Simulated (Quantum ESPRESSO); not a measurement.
# GaAs under biaxial strain, [111] free, part 3 of 3

How do the gap, the valleys and the masses of GaAs change in a film strained to its substrate, grown along [111]?

Quantum ESPRESSO 7.5; DFT PBE, spin-orbit coupling, plane waves, PseudoDojo fully relativistic norm-conserving pseudopotentials, table fr-pbe-0.4-standard.

So far, gap (eV): step 4 (band edges, strain +0 %) 0.408; step 6 (strain -0.005) 0.440; step 8 (strain 0.005) 0.331; step 10 (strain -0.01) 0.467; step 12 (strain 0.01) 0.256.

## Step 16: Cell, strain +2 %

A run of this session that gave no result, listed at the end.

The cell differs from the one that the last finished run ended in (α 58.6 → 61.4°, β 58.6 → 61.4°, γ 58.6 → 61.4°; other edges change by under 0.2 %).

Contents of relax.in:

```
&control
   calculation = 'relax'
   prefix = 'x'
   outdir = './tmp'
   pseudo_dir = './pseudo'
   tprnfor = .true.
   tstress = .true.
   forc_conv_thr = 1.5d-04
   etot_conv_thr = 1.0d-06
   nstep = 40
/
&system
   ibrav = 0
   nat = 2
   ntyp = 2
   ecutwfc = 84.0
   occupations = 'smearing'
   smearing = 'gaussian'
   degauss = 0.001
   noncolin = .true.
   lspinorb = .true.
/
&electrons
   conv_thr = 1.0d-10
   mixing_beta = 0.7
   electron_maxstep = 100
/
&ions
/
ATOMIC_SPECIES
 Ga     69.7230  Ga.upf
 As     74.9216  As.upf
CELL_PARAMETERS angstrom
    -0.057994398    2.825392602    2.825392602
     2.825392602   -0.057994398    2.825392602
     2.825392602    2.825392602   -0.057994398
ATOMIC_POSITIONS crystal
 Ga     0.000000000   0.000000000   0.000000000
 As     0.750000000   0.750000000   0.750000000
K_POINTS automatic
 8 8 8 0 0 0
```

The run is started by

```
$ OMP_NUM_THREADS=1 mpirun -n 4 pw.x -nk 4 -in relax.in > relax.out
```

Log:

```text
[banner, memory and clock lines left out]
Program PWSCF v.7.5

     Message from routine setup:
     using ibrav=0 with symmetry is DISCOURAGED, use correct ibrav instead

     G-vector sticks info

     bravais-lattice index     =            0
     lattice parameter (alat)  =       7.5516  a.u.
     unit-cell volume          =     313.7842 (a.u.)^3
     number of atoms/cell      =            2
     number of atomic types    =            2
     number of electrons       =        28.00
     number of Kohn-Sham states=           36
     kinetic-energy cutoff     =      84.0000  Ry
     charge density cutoff     =     336.0000  Ry
     scf convergence threshold =      1.0E-10
     mixing beta               =       0.7000
     number of iterations used =            8  plain     mixing
     energy convergence thresh.=      1.0E-06
     force convergence thresh. =      1.5E-04
     Exchange-correlation= PBE
                           (   1   4   3   4   0   0   0)
     nstep                     =           40

     Non magnetic calculation with spin-orbit

     celldm(1)=   7.551590  celldm(2)=   0.000000  celldm(3)=   0.000000
     celldm(4)=   0.000000  celldm(5)=   0.000000  celldm(6)=   0.000000

     crystal axes: (cart. coord. in units of alat)
               a(1) = (  -0.014513   0.707032   0.707032 )
               a(2) = (   0.707032  -0.014513   0.707032 )
               a(3) = (   0.707032   0.707032  -0.014513 )

     reciprocal axes: (cart. coord. in units 2 pi/alat)
               b(1) = ( -0.685772  0.700143  0.700143 )
               b(2) = (  0.700143 -0.685772  0.700143 )
               b(3) = (  0.700143  0.700143 -0.685772 )

     PseudoPot. # 1 for Ga read from file:
     ./pseudo/Ga.upf
     Pseudo is Norm-conserving + core correction, Zval = 13.0
     Using radial grid of 1926 points, 10 beta functions with:
                l(1) =   0
                l(2) =   0
                l(3) =   1
[...]
PseudoPot. # 2 for As read from file:
     ./pseudo/As.upf
     Pseudo is Norm-conserving + core correction, Zval = 15.0
     Using radial grid of 1358 points, 10 beta functions with:
[...]
l(9) =   2
               l(10) =   2

     atomic species   valence    mass     pseudopotential
     Ga               13.00    69.72300     Ga( 1.00)
     As               15.00    74.92160     As( 1.00)

      6 Sym. Ops. (no inversion) found

   Cartesian axes

     site n.     atom                  positions (alat units)
         1        Ga     tau(   1) = (   0.0000000   0.0000000   0.0000000  )
         2        As     tau(   2) = (   1.0496640   1.0496640   1.0496640  )

     number of k points=    65  Gaussian smearing, width (Ry)=  0.0010
[...]
k =-0.6966 0.3429-0.0036 (  4082 PWs)   bands (ev):

[...]
k = 0.2679 0.2679 0.2679 (  4083 PWs)   bands (ev):

[...]
k =-0.3447-0.3447 0.8680 (  4094 PWs)   bands (ev):

[...]
k =-0.2572-0.2572 0.7823 (  4070 PWs)   bands (ev):

[...]
k =-0.9573 0.2554 0.2554 (  4090 PWs)   bands (ev):

[...]
k =-0.8698 0.3429 0.1696 (  4080 PWs)   bands (ev):

[...]
14.5309  14.6044  16.0215  16.0564

          k =-0.3573-0.3573-0.3573 (  4092 PWs)   bands (ev):

[...]
-6.1520  -6.1520  -6.1115  -6.1115  -2.3277  -2.3277   1.9594   1.9594
     7.0641   7.0641   7.2642   7.2642   9.0562   9.0562  12.8596  12.8596
    12.9410  12.9410  15.9800  15.9800

     the Fermi energy is     8.6538 ev

!    total energy              =    -365.05564356 Ry
     estimated scf accuracy    <          1.3E-11 Ry
     smearing contrib. (-TS)   =      -0.00000000 Ry
     internal energy E=F+TS    =    -365.05564356 Ry

     The total energy is F=E-TS. E is the sum of the following terms:
     one-electron contribution =    -195.07573989 Ry
     hartree contribution      =     115.86428227 Ry
     xc contribution           =     -89.38169891 Ry
     ewald contribution        =    -196.46248704 Ry

     convergence has been achieved in   5 iterations

     Forces acting on atoms (cartesian axes, Ry/au):

     atom    1 type  1   force =     0.00098915    0.00098915    0.00098915
     atom    2 type  2   force =    -0.00098915   -0.00098915   -0.00098915

     Total force =     0.002423     Total SCF correction =     0.000008

     Computing stress (Cartesian axis) and pressure

          total   stress  (Ry/bohr**3)                   (kbar)     P=       14.05
[...]
0.00007531   0.00009551   0.00007531           11.08       14.05       11.08
   0.00007531   0.00007531   0.00009551           11.08       11.08       14.05

     Energy error            =      9.6E-05 Ry
     Gradient error          =      9.9E-04 Ry/Bohr

     number of scf cycles    =   3
     number of bfgs steps    =   2

     energy             old  =    -365.0555472156 Ry
     energy             new  =    -365.0556435577 Ry

     CASE: energy            _new < energy            _old

     new trust radius        =       0.0043600513 bohr
     new conv_thr            =            6.6E-12 Ry

ATOMIC_POSITIONS (crystal)
Ga               0.0014811517        0.0014811517        0.0014811517
As               0.7485188483        0.7485188483        0.7485188483

     Writing config-only to output data dir ./tmp/x.save/ :
     XML data file
     NEW-OLD atomic charge density approx. for the potential

     per-process dynamical memory:   140.1 Mb

     Self-consistent Calculation

     iteration #  1     ecut=    84.00 Ry     beta= 0.70
[...]
Threshold (ethr) on eigenvalues was too large:
     Diagonalizing with lowered threshold

     Davidson diagonalization with overlap
     ethr =  1.51E-09,  avg # of iterations =  5.0

     total energy              =    -365.05565125 Ry
     estimated scf accuracy    <       0.00000040 Ry

     iteration #  2     ecut=    84.00 Ry     beta= 0.70
     Davidson diagonalization with overlap
     ethr =  1.44E-09,  avg # of iterations =  1.3
```

Elapsed: 4.5 min, on 4 MPI ranks of Arm Neoverse V1, shared host; peak memory 0.13 GiB.

The run was cut off at the time limit before the relaxation met all its tests.

## Step 17: Cell, strain -3 %

A run of this session that gave no result, listed at the end.

The cell differs from the one that the last finished run ended in (α 58.6 → 58.0°, β 58.6 → 58.0°, γ 58.6 → 58.0°; other edges change by under 0.2 %).

Changes to relax.in since step 16:

```diff
@@ -33,5 +33,5 @@
 CELL_PARAMETERS angstrom
-    -0.057994398    2.825392602    2.825392602
-     2.825392602   -0.057994398    2.825392602
-     2.825392602    2.825392602   -0.057994398
+     0.086991597    2.829036097    2.829036097
+     2.829036097    0.086991597    2.829036097
+     2.829036097    2.829036097    0.086991597
 ATOMIC_POSITIONS crystal
```

Log:

```text
[banner, memory and clock lines left out]
Program PWSCF v.7.5

     Message from routine setup:
     using ibrav=0 with symmetry is DISCOURAGED, use correct ibrav instead

     G-vector sticks info

     bravais-lattice index     =            0
     lattice parameter (alat)  =       7.5623  a.u.
     unit-cell volume          =     291.5013 (a.u.)^3
     number of atoms/cell      =            2
     number of atomic types    =            2
     number of electrons       =        28.00
     number of Kohn-Sham states=           36
     kinetic-energy cutoff     =      84.0000  Ry
     charge density cutoff     =     336.0000  Ry
     scf convergence threshold =      1.0E-10
     mixing beta               =       0.7000
     number of iterations used =            8  plain     mixing
     energy convergence thresh.=      1.0E-06
     force convergence thresh. =      1.5E-04
     Exchange-correlation= PBE
                           (   1   4   3   4   0   0   0)
     nstep                     =           40

     Non magnetic calculation with spin-orbit

     celldm(1)=   7.562319  celldm(2)=   0.000000  celldm(3)=   0.000000
     celldm(4)=   0.000000  celldm(5)=   0.000000  celldm(6)=   0.000000

     crystal axes: (cart. coord. in units of alat)
               a(1) = (   0.021738   0.706940   0.706940 )
               a(2) = (   0.706940   0.021738   0.706940 )
               a(3) = (   0.706940   0.706940   0.021738 )

     reciprocal axes: (cart. coord. in units 2 pi/alat)
               b(1) = ( -0.740762  0.718663  0.718663 )
               b(2) = (  0.718663 -0.740762  0.718663 )
               b(3) = (  0.718663  0.718663 -0.740762 )

     PseudoPot. # 1 for Ga read from file:
     ./pseudo/Ga.upf
     Pseudo is Norm-conserving + core correction, Zval = 13.0
     Using radial grid of 1926 points, 10 beta functions with:
                l(1) =   0
                l(2) =   0
                l(3) =   1
[...]
PseudoPot. # 2 for As read from file:
     ./pseudo/As.upf
     Pseudo is Norm-conserving + core correction, Zval = 15.0
     Using radial grid of 1358 points, 10 beta functions with:
[...]
l(9) =   2
               l(10) =   2

     atomic species   valence    mass     pseudopotential
     Ga               13.00    69.72300     Ga( 1.00)
     As               15.00    74.92160     As( 1.00)

      6 Sym. Ops. (no inversion) found

   Cartesian axes

     site n.     atom                  positions (alat units)
         1        Ga     tau(   1) = (   0.0000000   0.0000000   0.0000000  )
         2        As     tau(   2) = (   1.0767131   1.0767131   1.0767131  )

     number of k points=    65  Gaussian smearing, width (Ry)=  0.0010
[...]
k = 0.3566 0.1741-0.0083 (  3797 PWs)   bands (ev):

[...]
k = 0.0871-0.2778 0.4519 (  3779 PWs)   bands (ev):

[...]
k =-0.6316 0.2805-0.0843 (  3801 PWs)   bands (ev):

[...]
k =-0.5418 0.3704-0.1769 (  3778 PWs)   bands (ev):

[...]
k = 0.3538 0.1714 0.1714 (  3811 PWs)   bands (ev):

[...]
k = 0.2612 0.2612 0.2612 (  3807 PWs)   bands (ev):

[...]
k =-0.3676-0.3676 0.9094 (  3807 PWs)   bands (ev):

[...]
k =-0.2778-0.2778 0.8168 (  3800 PWs)   bands (ev):

[...]
k =-0.9964 0.2805 0.2805 (  3804 PWs)   bands (ev):

[...]
k =-0.9066 0.3704 0.1880 (  3798 PWs)   bands (ev):

[...]
15.9636  16.0828  17.2954  17.3812

          k =-0.3483-0.3483-0.3483 (  3804 PWs)   bands (ev):

[...]
-5.2220  -5.2220  -5.1812  -5.1812  -1.8859  -1.8859   2.4965   2.4965
     8.3880   8.3880   8.6031   8.6031  11.0554  11.0554  14.3077  14.3077
    14.3926  14.3926  17.5085  17.5085

     the Fermi energy is     9.8665 ev

!    total energy              =    -365.04839257 Ry
     estimated scf accuracy    <          3.8E-11 Ry
     smearing contrib. (-TS)   =      -0.00000000 Ry
     internal energy E=F+TS    =    -365.04839257 Ry

     The total energy is F=E-TS. E is the sum of the following terms:
     one-electron contribution =    -187.08625871 Ry
     hartree contribution      =     112.85156869 Ry
     xc contribution           =     -89.45447961 Ry
     ewald contribution        =    -201.35922294 Ry

     convergence has been achieved in   5 iterations

     Forces acting on atoms (cartesian axes, Ry/au):

     atom    1 type  1   force =    -0.00196433   -0.00196433   -0.00196433
     atom    2 type  2   force =     0.00196433    0.00196433    0.00196433

     Total force =     0.004812     Total SCF correction =     0.000015

     Computing stress (Cartesian axis) and pressure

          total   stress  (Ry/bohr**3)                   (kbar)     P=       72.70
[...]
-0.00013665   0.00049418  -0.00013665          -20.10       72.70      -20.10
  -0.00013665  -0.00013665   0.00049418          -20.10      -20.10       72.70

     Energy error            =      2.8E-04 Ry
     Gradient error          =      2.0E-03 Ry/Bohr

     number of scf cycles    =   3
     number of bfgs steps    =   2

     energy             old  =    -365.0481128267 Ry
     energy             new  =    -365.0483925703 Ry

     CASE: energy            _new < energy            _old

     new trust radius        =       0.0085973721 bohr
     new conv_thr            =            1.3E-11 Ry

ATOMIC_POSITIONS (crystal)
Ga              -0.0024125626       -0.0024125626       -0.0024125626
As               0.7524125626        0.7524125626        0.7524125626

     Writing config-only to output data dir ./tmp/x.save/ :
     XML data file
     NEW-OLD atomic charge density approx. for the potential

     per-process dynamical memory:   128.8 Mb

     Self-consistent Calculation

     iteration #  1     ecut=    84.00 Ry     beta= 0.70
     Davidson diagonalization with overlap
```

It took 3.9 min on 4 MPI ranks; peak memory 0.13 GiB.

The run was cut off at the time limit before the relaxation met all its tests.

## Step 18: Cell, strain +3 %

A run of this session that gave no result, listed at the end.

The cell differs from the one that the last finished run ended in (α 58.6 → 62.0°, β 58.6 → 62.0°, γ 58.6 → 62.0°; other edges change by under 0.2 %).

Changes to relax.in since step 17:

```diff
@@ -33,5 +33,5 @@
 CELL_PARAMETERS angstrom
-     0.086991597    2.829036097    2.829036097
-     2.829036097    0.086991597    2.829036097
-     2.829036097    2.829036097    0.086991597
+    -0.086991597    2.824663903    2.824663903
+     2.824663903   -0.086991597    2.824663903
+     2.824663903    2.824663903   -0.086991597
 ATOMIC_POSITIONS crystal
```

Log:

```text
[banner, memory and clock lines left out]
Program PWSCF v.7.5

     Message from routine setup:
     using ibrav=0 with symmetry is DISCOURAGED, use correct ibrav instead

     G-vector sticks info

     bravais-lattice index     =            0
     lattice parameter (alat)  =       7.5506  a.u.
     unit-cell volume          =     318.2246 (a.u.)^3
     number of atoms/cell      =            2
     number of atomic types    =            2
     number of electrons       =        28.00
     number of Kohn-Sham states=           36
     kinetic-energy cutoff     =      84.0000  Ry
     charge density cutoff     =     336.0000  Ry
     scf convergence threshold =      1.0E-10
     mixing beta               =       0.7000
     number of iterations used =            8  plain     mixing
     energy convergence thresh.=      1.0E-06
     force convergence thresh. =      1.5E-04
     Exchange-correlation= PBE
                           (   1   4   3   4   0   0   0)
     nstep                     =           40

     Non magnetic calculation with spin-orbit

     celldm(1)=   7.550637  celldm(2)=   0.000000  celldm(3)=   0.000000
     celldm(4)=   0.000000  celldm(5)=   0.000000  celldm(6)=   0.000000

     crystal axes: (cart. coord. in units of alat)
               a(1) = (  -0.021772   0.706939   0.706939 )
               a(2) = (   0.706939  -0.021772   0.706939 )
               a(3) = (   0.706939   0.706939  -0.021772 )

     reciprocal axes: (cart. coord. in units 2 pi/alat)
               b(1) = ( -0.675412  0.696874  0.696874 )
               b(2) = (  0.696874 -0.675412  0.696874 )
               b(3) = (  0.696874  0.696874 -0.675412 )

     PseudoPot. # 1 for Ga read from file:
     ./pseudo/Ga.upf
     Pseudo is Norm-conserving + core correction, Zval = 13.0
     Using radial grid of 1926 points, 10 beta functions with:
                l(1) =   0
                l(2) =   0
                l(3) =   1
[...]
PseudoPot. # 2 for As read from file:
     ./pseudo/As.upf
     Pseudo is Norm-conserving + core correction, Zval = 15.0
     Using radial grid of 1358 points, 10 beta functions with:
[...]
l(9) =   2
               l(10) =   2

     atomic species   valence    mass     pseudopotential
     Ga               13.00    69.72300     Ga( 1.00)
     As               15.00    74.92160     As( 1.00)

      6 Sym. Ops. (no inversion) found

   Cartesian axes

     site n.     atom                  positions (alat units)
         1        Ga     tau(   1) = (   0.0000000   0.0000000   0.0000000  )
         2        As     tau(   2) = (   1.0440800   1.0440800   1.0440800  )

     number of k points=    65  Gaussian smearing, width (Ry)=  0.0010
[...]
k =-0.3404-0.3404 0.8604 (  4159 PWs)   bands (ev):

[...]
k =-0.2533-0.2533 0.7759 (  4142 PWs)   bands (ev):

[...]
k =-0.9502 0.2506 0.2506 (  4152 PWs)   bands (ev):

[...]
k =-0.8630 0.3377 0.1662 (  4140 PWs)   bands (ev):

[...]
14.2470  14.3132  15.8470  15.8740

          k =-0.3592-0.3592-0.3592 (  4158 PWs)   bands (ev):

[...]
-6.3217  -6.3217  -6.2853  -6.2853  -2.3926  -2.3926   1.7874   1.7874
     6.8361   6.8361   7.0335   7.0335   8.7473   8.7473  12.6205  12.6205
    12.7012  12.7012  15.7199  15.7199

     the Fermi energy is     8.3636 ev

!    total energy              =    -365.05489360 Ry
[...]
smearing contrib. (-TS)   =      -0.00000000 Ry
     internal energy E=F+TS    =    -365.05489360 Ry

     The total energy is F=E-TS. E is the sum of the following terms:
     one-electron contribution =    -196.67463142 Ry
     hartree contribution      =     116.48307135 Ry
     xc contribution           =     -89.36883549 Ry
     ewald contribution        =    -195.49449804 Ry

     convergence has been achieved in   5 iterations

     Forces acting on atoms (cartesian axes, Ry/au):

     atom    1 type  1   force =     0.00547128    0.00547128    0.00547128
     atom    2 type  2   force =    -0.00547128   -0.00547128   -0.00547128

     Total force =     0.013402     Total SCF correction =     0.000023

     Computing stress (Cartesian axis) and pressure

          total   stress  (Ry/bohr**3)                   (kbar)     P=        6.35
   0.00004315   0.00012938   0.00012938            6.35       19.03       19.03
   0.00012938   0.00004315   0.00012938           19.03        6.35       19.03
   0.00012938   0.00012938   0.00004315           19.03       19.03        6.35

     Energy error            =      4.2E-04 Ry
     Gradient error          =      5.5E-03 Ry/Bohr

     number of scf cycles    =   2
     number of bfgs steps    =   1

     energy             old  =    -365.0544768986 Ry
     energy             new  =    -365.0548935954 Ry

     CASE: energy            _new < energy            _old

     new trust radius        =       0.0178682859 bohr
     new conv_thr            =            3.6E-11 Ry

ATOMIC_POSITIONS (crystal)
Ga               0.0018736686        0.0018736686        0.0018736686
As               0.7481263314        0.7481263314        0.7481263314

     Writing config-only to output data dir ./tmp/x.save/ :
     XML data file
     NEW-OLD atomic charge density approx. for the potential

     per-process dynamical memory:   141.6 Mb

     Self-consistent Calculation

[...]
Threshold (ethr) on eigenvalues was too large:
     Diagonalizing with lowered threshold

[...]
ethr =  2.35E-08,  avg # of iterations =  3.4

     total energy              =    -365.05510447 Ry
     estimated scf accuracy    <       0.00000653 Ry

     iteration #  2     ecut=    84.00 Ry     beta= 0.70
     Davidson diagonalization with overlap
     ethr =  2.33E-08,  avg # of iterations =  1.1

     total energy              =    -365.05510486 Ry
     estimated scf accuracy    <       0.00000039 Ry

     iteration #  3     ecut=    84.00 Ry     beta= 0.70
     Davidson diagonalization with overlap
```

Elapsed: 3.5 min, on 4 MPI ranks; peak memory 0.13 GiB.

The run was cut off at the time limit before the relaxation met all its tests.

## Step 19: Summary of results

| Property | Result |
| --- | --- |
| strain -1 % | gap 0.467 eV, electron conductivity mass 0.034 mₑ |
| strain -0.5 % | gap 0.440 eV, electron conductivity mass 0.0312 mₑ |
| strain +0 % | gap 0.408 eV, electron conductivity mass 0.0282 mₑ |
| strain +0.5 % | gap 0.331 eV, electron conductivity mass 0.0251 mₑ |
| strain +1 % | gap 0.256 eV, electron conductivity mass 0.0221 mₑ |

What this shows: Under compression the gap changes by +59 meV for each per cent of compression (line through 3 points, worst residual 2 meV). Under tension the gap changes by -152 meV for each per cent of tension (line through 3 points, worst residual 1 meV). At small strain the free axis responds with -0.54 times the imposed strain. The strain splits the valence top: the next level lies 78 meV below it at -1 % and 81 meV below it at +1 %. The structure type is kept, and no dislocations or phase changes relieve the strain. Valleys keep the names that they have in the unstrained crystal. Masses in the series are curvatures where the edge is a single band and thermal averages where it is degenerate or crowded, so they are not all alike in kind. Semilocal functionals usually give gaps that are too small, and light masses that are too light along with them.

[Launcher and loader lines and one remark on files are left out of these logs.]

[Logs are printed without paths, hosts, clocks, repeated set-up lines and the standing remarks that a program may print on its own settings, such as how far it seeks lower states.]

[Hosts, paths, dates, database ids (printed as entryN), source tags and the programs' standing remarks are cut or masked in the printed files.]
